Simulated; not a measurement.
Consider SrCrO3 (Pm-3m).

```
Sr Cr O
1.0
    -3.89320    0.00000    0.00000
     0.00000    0.00000   -3.89320
     0.00000   -3.89320    0.00000
Sr Cr O
1 1 3
Direct
  0.50000 0.50000 0.50000
  0.00000 0.00000 0.00000
  0.50000 0.00000 0.00000
  0.00000 0.50000 0.00000
  0.00000 0.00000 0.50000
```

The cell and positions are those that the Materials Project relaxed with its own functionals (PBE, PBE+U or r2SCAN), kept fixed. The program's search for lower electronic states was switched off, so nothing shows that the state found is the lowest. PAW set soft_2, made with PBE.

A constrained-RPA run (non-magnetic LDA; Cr d, bands v1 to c4, 6×6×6 mesh, medium accuracy) builds 5 functions on bands 5.7 eV wide, with 2.0 electrons in the window. The bare on-site interaction is 16.6 eV and the bare J 0.53 eV.

**Question.** What U and J survive the screening?

On the Cr d shell, U = 2.86 eV (17 % of the bare value), U′ = 2.04 eV, J = 0.39 eV.

The parent state is non-magnetic and the interaction static (zero frequency); U depends on the window and the orbitals, so it belongs to this model alone.

Cost of the run (SCF and constrained RPA, LDA, SrCrO3, 5 atoms, k-mesh 6×6×6, cutoff 420 eV, screening k-mesh 6×6×6): 4.7 min of wall time on 4 threads of Arm Neoverse V1, shared host.

[Paths, hosts, dates, memory and timing lines, banners, echoed tables and standing remarks are left out of the program output.]

[Logs are printed without paths, hosts, clocks, repeated set-up lines and the standing remarks that a program may print on its own settings, such as how far it seeks lower states.]

[Runs of the session that timed out or met a known fault of the program may be left out.]

[Hosts, paths, dates, database ids (printed as entryN), source tags and the programs' standing remarks are cut or masked in the printed files.]
